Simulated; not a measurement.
```xyz
2
Lattice="0.000 2.591 2.591 2.591 0.000 2.591 2.591 2.591 0.000" Properties=species:S:1:pos:R:3 pbc="T T T" subject="CeN (Fm-3m): from the cell to its phonons" method="DFT PBEsol+U, scalar-relativistic, plane waves, PAW" program="unnamed code" settings_of_one_run="cutoff 420 eV, 16×16×16 k-mesh, 4×4×4 q-mesh, Gaussian occupations, smearing width 0.15 eV, collinear spin, U eff Ce: 5.0 eV, Hubbard terms Ce f U_eff 5 eV, starting moments 1.02 0 μB" cost="2 runs, 28 min in all on 4 threads of Arm Neoverse V1, shared host (the runs of this entry)" notes="The database entry behind the starting cell differs from later determinations by our own check (0.1 to 0.3 % short, probably kX units). In doubt: a part-filled 4f shell, where there is one, can sit in one of many states, so energies may not be the lowest and differences between runs may mislead; derivatives with an open 4f shell can jump between states, which bears on forces and vibrations. The run is spin-polarised, with a total moment of 1.00 μB a cell (absolute 1.08). The program’s warnings: filled band counts differ across k points, magnetic order settling ended and stability check not made. The ferromagnetic order comes from parallel starting moments and need not be the ground state. The magnetic start carried on was not the lowest tried: another (antiferromagnetic, q = (0.5, 0.5, 0)) ended 2.9 meV/atom lower in single points. With no gap, or one that is small against the smearing, the frequencies hang on the k mesh and the smearing, most of all near Kohn anomalies. Spin-orbit coupling is left out, which can matter for the heavy elements here. These are harmonic frequencies at zero temperature: anharmonic shifts, linewidths and thermal expansion are left out." space_group_within_0p01_a="Fm-3m" volume_per_atom="17.4 Å³" electronic_character="no gap on this mesh" imaginary_modes_on_the_4x4x4_q_mesh="yes" net_magnetic_moment_of_the_cell_as_run="1.00 μB"
Ce    0.000    0.000    0.000
N     2.591    2.591    2.591
```

[Logs are printed without paths, hosts, clocks, repeated set-up lines and the standing remarks that a program may print on its own settings, such as how far it seeks lower states.]

[Hosts, paths, dates, database ids (printed as entryN), source tags and the programs' standing remarks are cut or masked in the printed files.]
